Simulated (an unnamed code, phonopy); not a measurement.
Records of electronic-structure calculations.

```xyz
3
Lattice="0.000 2.659 2.659 2.659 0.000 2.659 2.659 2.659 0.000" Properties=species:S:1:pos:R:3 pbc="T T T" subject="CaF2 (Fluorite, Fm-3m): thermal expansion from first principles" method="DFT LDA, scalar-relativistic, plane waves, PAW" program="unnamed code and phonopy 4.10.0" settings_of_one_run="cutoff 320 eV, 8×8×8 k-mesh, fixed occupations, highest temperature 800 K, menu sort converge, 4×4×4 q-mesh" cost="5 runs, 6.1 min in all on 4 threads of Arm Neoverse V1, shared host (the runs of this entry)" notes="The program’s warnings: cutoff below recommended, phonon interpolation lacks quadrupole term and thermal expansion settings." settings_of_these_figures="LDA, 320 eV, k 8×8×8, q 4×4×4" volume_expansion_coefficient_at_298_k="51.84 1e-6/K" c_p_at_298_k="22.29 J/mol-atom/K" entropy_at_298_k="22.4 J/mol-atom/K" isothermal_bulk_modulus_at_298_k="95.66 GPa" grueneisen_parameter_at_298_k="1.755" volume_at_298_k="12.75 Å³/atom" principal_linear_expansion_coefficients_at_298_k="17.28, 17.28, 17.28 1e-6/K"
Ca    0.000    0.000    0.000
F     1.330    1.330    1.330
F     3.989    3.989    3.989
```

[Logs are printed without paths, hosts, clocks, repeated set-up lines and the standing remarks that a program may print on its own settings, such as how far it seeks lower states.]

[Hosts, paths, dates, database ids (printed as entryN), source tags and the programs' standing remarks are cut or masked in the printed files.]

[A step with changed settings may run another functional than the one named; its input shows which.]
